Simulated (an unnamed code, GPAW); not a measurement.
## Energy-loss spectra of SrGe2N2 (model structure) at finite momentum

What would EELS show for SrGe2N2 (model structure) at finite q? The cell was made here by substitution or stacking, whether or not such a phase is known. The cell is first relaxed with the unnamed code.

Method: DFT, revPBE, plane-wave PAW (GPAW data sets), scalar-relativistic, RPA, finite momentum transfer, in GPAW 26.7.0.

### 1. Starting point

The cell holds 5 atoms: 1 Sr, 2 Ge and 2 N. Cell: a = 3.316 Å, b = 3.316 Å, c = 34.551 Å, α = 90.0°, β = 90.0°, γ = 120.0°. All Pb replaced by Ge in a single layer of SrPb2N2. Vacuum lies along c. The height across the vacuum is the one that the program set for its solve, not the one typed.

### 2. Relaxation

The structure was built or cut out here, so it is relaxed before any spectrum is computed.

This step: DFT, revPBE, plane-wave PAW, default files, scalar-relativistic, relaxation (unnamed code).

File input.yaml:

```yaml
crystal:
  lattice:
    - [3.31588164, 0.0, 0.0]
    - [-1.65794083, 2.87163774, 0.0]
    - [0.0, 0.0, 21.80736046]
  atoms:
    - { symbol: Sr, position: [0.66666667, 0.33333333, 0.5] }
    - { symbol: Ge, position: [0.0, 0.0, 0.37675559] }
    - { symbol: Ge, position: [0.33333333, 0.66666667, 0.62324441] }
    - { symbol: "N", position: [0.0, 0.0, 0.5693764] }
    - { symbol: "N", position: [0.33333333, 0.66666667, 0.4306236] }
  periodic: [true, true, false]
kpoints:
  mp_grid: { grid: [8, 8, 1] }
scf:
  occupations: { method: fermi_dirac, width: 0.05 }
hamiltonian:
  xc: revpbe
output:
  forces: true
  stress: true
  write_density: true
  write_potential: true
  elf: true
  volumetric_format: npy
relax:
  f_tol: 0.02
  max_steps: 50
  cell: {}
```

Started as:

```console
$ dft run input.yaml --threads 1 --pin off --max-ram 4096MiB --backend cpu --events-out ev --progress --plain --runs-dir out
```

Numbers of over 12 decimals in the logs are rounded to 6 here.

What it wrote:

```text
[...]
cell:  # Å, volume = 328.5013 Å³
    - [3.313415, 5.769207147652801e-9, 0]
    - [-1.656707, 2.869501, 0]
    - [0, 0, 34.550541]
  atoms:
    - { symbol: Sr, position: [0.666667, 0.333333, 0.315586] }
    - { symbol: Ge, position: [-8.382965923077884e-18, -2.2333204399096055e-17, 0.233389] }
    - { symbol: Ge, position: [0.333333, 0.666667, 0.397783] }
    - { symbol: N, position: [-5.862052013694861e-18, -2.4854118293273988e-17, 0.366290] }
    - { symbol: N, position: [0.333333, 0.666667, 0.264883] }
[key lines of the parts left out:]
SCF converged after 7 iterations
Free energy (F): -12917.643695 eV
Fermi energy:    -4.653376 eV
P = ½ c Tr σ = 0.0212 N/m
```

Elapsed: 38 s, on 1 thread of Arm Neoverse V2, shared host; peak memory 0.54 GiB.

With the open boundary the program solves in a cell lengthened to 34.6 Å along the normal; volumes below are of that cell.

Step by step:

```tsv
step	energy less that of the first step (eV)	largest force component (eV/Å)	volume (Å³)
1	0.0000	2.0884	328.99
2	-0.4051	0.2829	334.49
3	-0.3714	0.7830	322.88
4	-0.4289	0.0027	328.92
5	-0.4291	0.0042	328.50
6*	-0.4290	0.0042	328.50
```

Relaxation steps marked * repeat the geometry before them on a plane-wave basis chosen anew for their cell, so energy and pressure can jump there. Relaxation step 3 was tried and not accepted.

The run keeps the 12 symmetry operations that it works with, so distortions that break them were not tested.

```tsv
cell as run	before	after	change
a (Å)	3.316	3.313	-0.1 %
b (Å)	3.316	3.313	-0.1 %
```

The atoms that moved most (Å, along periodic axes as changes of fractional coordinates times the final cell, across vacuum about the mean position):

```tsv
atom	dx	dy	dz	length
N4	0.000	0.000	0.239	0.239
N5	0.000	0.000	-0.239	0.239
Ge2	0.000	0.000	-0.152	0.152
Ge3	0.000	0.000	0.152	0.152
```

The relaxed structure:

```cif
data_structure
_symmetry_space_group_name_H-M 'P 1'
_symmetry_Int_Tables_number 1
_cell_length_a 3.3134
_cell_length_b 3.3134
_cell_length_c 34.5505
_cell_angle_alpha 90.000
_cell_angle_beta 90.000
_cell_angle_gamma 120.000
_cell_volume 328.50
loop_
_atom_site_label
_atom_site_type_symbol
_atom_site_fract_x
_atom_site_fract_y
_atom_site_fract_z
_atom_site_occupancy
Sr1 Sr 0.66667 0.33333 0.31559 1
Ge2 Ge 0.00000 0.00000 0.23339 1
Ge3 Ge 0.33333 0.66667 0.39778 1
N4 N 0.00000 0.00000 0.36629 1
N5 N 0.33333 0.66667 0.26488 1
```

The relaxation ends with a largest force component of 0.0042 eV/Å.

### 3. Ground state

First the ground state: is it a metal or has it a gap?

This step: DFT, revPBE, plane-wave PAW (GPAW data sets), scalar-relativistic, ground state (GPAW 26.7.0).

The cell differs from the one that the last finished run ended in (c 34.551 → 21.807 Å).

File gs.py:

```python
from ase import Atoms
from ase.dft.bandgap import bandgap
from gpaw import GPAW, PW, FermiDirac

atoms = Atoms(['Sr', 'Ge', 'Ge', 'N', 'N'],
              cell=[[3.31341462, 0.00000001, 0.00000000],
                    [-1.65670731, 2.86950123, 0.00000000],
                    [0.00000000, 0.00000000, 21.80736046]],
              scaled_positions=[[0.66666667, 0.33333333, 0.50000000],
                                [1.00000000, 1.00000000, 0.36977088],
                                [0.33333333, 0.66666667, 0.63022912],
                                [1.00000000, 1.00000000, 0.58033182],
                                [0.33333333, 0.66666667, 0.41966818]],
              pbc=[True, True, False])
atoms.calc = GPAW(mode=PW(400), xc='revPBE', kpts={'size': (8, 8, 1), 'gamma': True},
                  occupations=FermiDirac(0.05), maxiter=150, txt='gs.txt')
print('energy (eV)', atoms.get_potential_energy())
print('Fermi level (eV)', atoms.calc.get_fermi_level())
print('valence electrons', atoms.calc.get_number_of_electrons())
print('gap (eV)', bandgap(atoms.calc, output=None)[0])
print('direct gap (eV)', bandgap(atoms.calc, direct=True, output=None)[0])
atoms.calc.write('gs.gpw')
```

Started as:

```console
$ OMP_NUM_THREADS=1 python gs.py
```

What it wrote:

```text
__  _  _
 | _ |_)|_||  |
 |__||  | ||/\| - 26.7.0

Versions:
  Python: 3.12.14
  ASE:    3.29.0
  Numpy:  2.5.5
  Scipy:  1.18.1
  Libxc:  7.0.0

Input parameters:
  mode=PW(ecut=400.0),
  kpts=MonkhorstPack(size=(8, 8, 1), gamma=True),
  maxiter=150,
  occupations=Occupations(name='fermi-dirac', width=0.05, fixmagmom=False),
  xc=XC(name='revPBE')

Diagonalizing LCAO Hamiltonian
Converting LCAO to pw mode

        Ge
[...]
|         19 |         4.847 |     0.000 |
|         20 |         4.848 |     0.000 |

Gap: 1.570 eV
Transition (v -> c):
  (s=0, k=0, n=13, [0.00, 0.00, 0.00]) -> (s=0, k=33, n=14, [0.50, 0.50, 0.00])
Direct/indirect transitions are different
Direct gap: 1.695 eV
Transition at: (s=0, k=0, n=13, [0.00, 0.00, 0.00])
vacuum-level: 4.856  # V

--- standard output ---
energy (eV) -22.827867
Fermi level (eV) 0.149191
valence electrons 28.0
gap (eV) 1.570079
direct gap (eV) 1.695220
[key lines of the parts left out:]
Converged in 12 steps
Free energy:     -22.827867
dipole moment: (10.072436, 16.293436, 0.001402)  # |e|*Ang
```

Read-outs, printed or worked out from the files:

* energy: -22.83 eV
* Fermi energy: 0.1492 eV
* gap on the k-mesh: 1.570 eV
* direct gap on the mesh: 1.695 eV
* electrons: 28

There is a gap, 1.57 eV on this mesh (points off the mesh can give less).

### 4. Bands for the response

The response needs many more empty bands than the density does.

This step: DFT, revPBE, plane-wave PAW (GPAW data sets), scalar-relativistic, bands at fixed density (GPAW 26.7.0).

File nscf.py:

```python
from ase.dft.bandgap import bandgap
from gpaw import GPAW, FermiDirac

calc = GPAW('gs.gpw').fixed_density(kpts={'size': (14, 14, 1), 'gamma': True}, nbands=64, convergence={'bands': 58},
                                    occupations=FermiDirac(0.001), txt='nscf.txt')
print('gap (eV)', bandgap(calc, output=None)[0])
print('direct gap (eV)', bandgap(calc, direct=True, output=None)[0])
print('top band over the Fermi level (eV)', min(calc.get_eigenvalues(kpt=k)[57] for k in range(len(calc.get_ibz_k_points()))) - calc.get_fermi_level())
calc.write('full.gpw', mode='all')
```

Started as:

```console
$ OMP_NUM_THREADS=1 python nscf.py
```

What it wrote:

```text
Diagonalizing LCAO Hamiltonian
Converting LCAO to pw mode
convergence criteria:
- Maximum integral of absolute [eigenst]ate change: 4e-08 eV^2 / valence electron
maximum number of iterations: 150

SCF iterations
|iter     |      energy | eigst |  dens |
|iter:   1||             | +3.47 |       |
|iter:   2||             | +2.17 |       |
|iter:   3||             | +1.06 |       |
[...]
|iter:  18||             | -7.28 |       |
|iter:  19||             | -7.32 |       |
|iter:  20||             | -7.43c|       |
SCF steps: 20
  __  _  _
 | _ |_)|_||  |
 |__||  | ||/\| - 26.7.0

Versions:
  Python: 3.12.14
  ASE:    3.29.0
  Numpy:  2.5.5
  Scipy:  1.18.1
  Libxc:  7.0.0

Input parameters:
  mode=PW(ecut=400.0),
  convergence={'bands': 58},
  gpts=array([ 16,  16, 105]),
  kpts=MonkhorstPack(size=(14, 14, 1), gamma=True),
  maxiter=150,
  nbands=64,
  occupations=Occupations(name='fermi-dirac', width=0.001, fixmagmom=False),
  parallel={},
  xc=XC(name='revPBE')

--- standard output ---
gap (eV) 1.570079
direct gap (eV) 1.695220
top band over the Fermi level (eV) 19.111071
```

### 5. Loss at finite momentum

At finite momentum transfer the loss function −Im 1/ε shows plasmons and single-particle transitions.

This step: DFT, revPBE, plane-wave PAW (GPAW data sets), scalar-relativistic, RPA, finite momentum transfer (GPAW 26.7.0).

File eels.py:

```python
import numpy as np
from gpaw.response.df import DielectricFunction

df = DielectricFunction('full.gpw', frequencies={'type': 'nonlinear', 'domega0': 0.03, 'omega2': 8},
                        ecut=50,
                        eta=0.2,
                        nbands=58,
                        truncation='2D',
                        txt='df.txt')
for i, q_c in enumerate([[0.0000000000, 0.0714285714, 0.0000000000], [0.0000000000, 0.1428571429, 0.0000000000], [0.0000000000, 0.3571428571, 0.0000000000], [0.0000000000, 0.5000000000, 0.0000000000], [0.0000000000, 0.7142857143, 0.0000000000], [0.0000000000, 1.0000000000, 0.0000000000]]):
    df.get_eels_spectrum(xc='RPA', q_c=np.array(q_c), filename=f'eels_{i}.csv')
```

Started as:

```console
$ OMP_NUM_THREADS=1 python eels.py
```

What it wrote:

```text
Using integrator: PointIntegrator
NonLinearFrequencyDescriptor(from 0.000 to 57.067 eV, 482 points)
Nonperiodic BCs:  [False False  True]
Using integrator: PointIntegrator
NonLinearFrequencyDescriptor(from 0.000 to 57.067 eV, 482 points)
Nonperiodic BCs:  [False False  True]

Calculating chi0 body with:
    Ground state adapter containing:
    Number of spins: 1
    Number of kpoints: 196
    Number of irreducible kpoints: 100
    Number of completely occupied states: 14
    Number of partially occupied states: 14

    Linear response parametrization:
    q_c: [0.0, 0.0714285714, 0.0]
    Number of frequency points: 482
    Planewave cutoff: 50.0
    Number of bands: 58
    Number of planewaves: 145
    Broadening (eta): 0.2

Integrating chi0 body.

Symmetries of q_c:
    Direct symmetries (Uq -> q): 1
    Indirect symmetries (TUq -> q): 0
In total 1 allowed symmetries.

  ( 1  0  0)
  ( 0  1  0)
  ( 0  0  1)

196 groups of equivalent kpoints. 0.0% reduction.

Integral kind: spectral function
```

Numbers from this step:

- centre of weight of the strongest loss peak in the window: 11.03 eV

The loss function −Im 1/ε(q,E) has structure finer than the step of the table below, so its rows give means over 0.5 eV, whole bins alone (the curve runs from 0 to 19.1 eV). Peaks (eV: height): q = 0.16 Å⁻¹ 10.95: 1.70; q = 0.31 Å⁻¹ 11.33: 0.891; q = 1.09 Å⁻¹ 11.25: 0.238; q = 1.56 Å⁻¹ 6.99: 0.0934, 14.22: 0.219.

The momentum lies along (0.00, 1.00, 0.00); shown as far as the bands summed reach, 19 eV; for a sheet the height is as the program scales it; sum at mesh points, not converged in k. Loss function −Im 1/ε(q,E) against energy loss; means over each step:

```tsv
energy loss (eV)	q = 0.16 Å⁻¹	q = 0.31 Å⁻¹	q = 0.78 Å⁻¹	q = 1.09 Å⁻¹	q = 1.56 Å⁻¹
0.5	0.00198	0.00119	7.5e-4	6.1e-4	4.2e-4
1.0	0.00423	0.00255	0.00166	0.00136	9.3e-4
1.5	0.00737	0.00450	0.00333	0.00283	0.00180
2.0	0.0139	0.00892	0.00790	0.00605	0.00397
2.5	0.0307	0.0219	0.0150	0.0118	0.00765
3.0	0.0630	0.0410	0.0287	0.0205	0.0189
3.5	0.101	0.0642	0.0486	0.0397	0.0320
4.0	0.143	0.0808	0.0579	0.0555	0.0370
4.5	0.171	0.0832	0.0480	0.0426	0.0296
5.0	0.198	0.0997	0.0528	0.0472	0.0319
5.5	0.255	0.130	0.0700	0.0676	0.0433
6.0	0.323	0.168	0.0924	0.0828	0.0612
6.5	0.335	0.193	0.117	0.104	0.0800
7.0	0.407	0.218	0.137	0.122	0.0908
7.5	0.471	0.241	0.147	0.108	0.0719
8.0	0.618	0.302	0.152	0.103	0.0556
8.5	0.766	0.351	0.154	0.0987	0.0538
9.0	0.810	0.365	0.163	0.109	0.0702
9.5	0.894	0.414	0.178	0.124	0.0949
10.0	1.13	0.511	0.206	0.149	0.123
10.5	1.37	0.628	0.268	0.191	0.120
11.0	1.62	0.827	0.323	0.222	0.123
11.5	1.31	0.879	0.318	0.223	0.119
12.0	1.13	0.842	0.308	0.198	0.111
12.5	0.959	0.787	0.310	0.192	0.122
13.0	0.826	0.723	0.306	0.195	0.139
13.5	0.716	0.631	0.292	0.214	0.168
14.0	0.724	0.610	0.310	0.240	0.210
14.5	0.632	0.638	0.358	0.266	0.201
15.0	0.574	0.612	0.387	0.281	0.165
15.5	0.631	0.632	0.393	0.265	0.148
16.0	0.627	0.657	0.368	0.252	0.150
16.5	0.585	0.662	0.368	0.260	0.166
17.0	0.506	0.631	0.410	0.277	0.179
17.5	0.417	0.548	0.425	0.293	0.183
18.0	0.373	0.477	0.419	0.289	0.185
18.5	0.346	0.427	0.431	0.295	0.203
```

### 6. Results

* centre of weight of the strongest loss peak in the window (loss at finite momentum, q = 0.16 per Å): 11.0 eV

What this shows: At q = 0.16 Å⁻¹ the loss function has distinct maxima near 10.9 eV and 15.6 eV. Heights and fine structure depend on the k-mesh and the broadening typed. The window ends at 19 eV, and stronger loss can lie above it. Excitons are missing, and the revPBE gap shifts the onset of loss.

[Machine, clock and banner lines and Python warnings are left out of the logs.]

[Logs are printed without paths, hosts, clocks, repeated set-up lines and the standing remarks that a program may print on its own settings, such as how far it seeks lower states.]

[Hosts, paths, dates, database ids (printed as entryN), source tags and the programs' standing remarks are cut or masked in the printed files.]
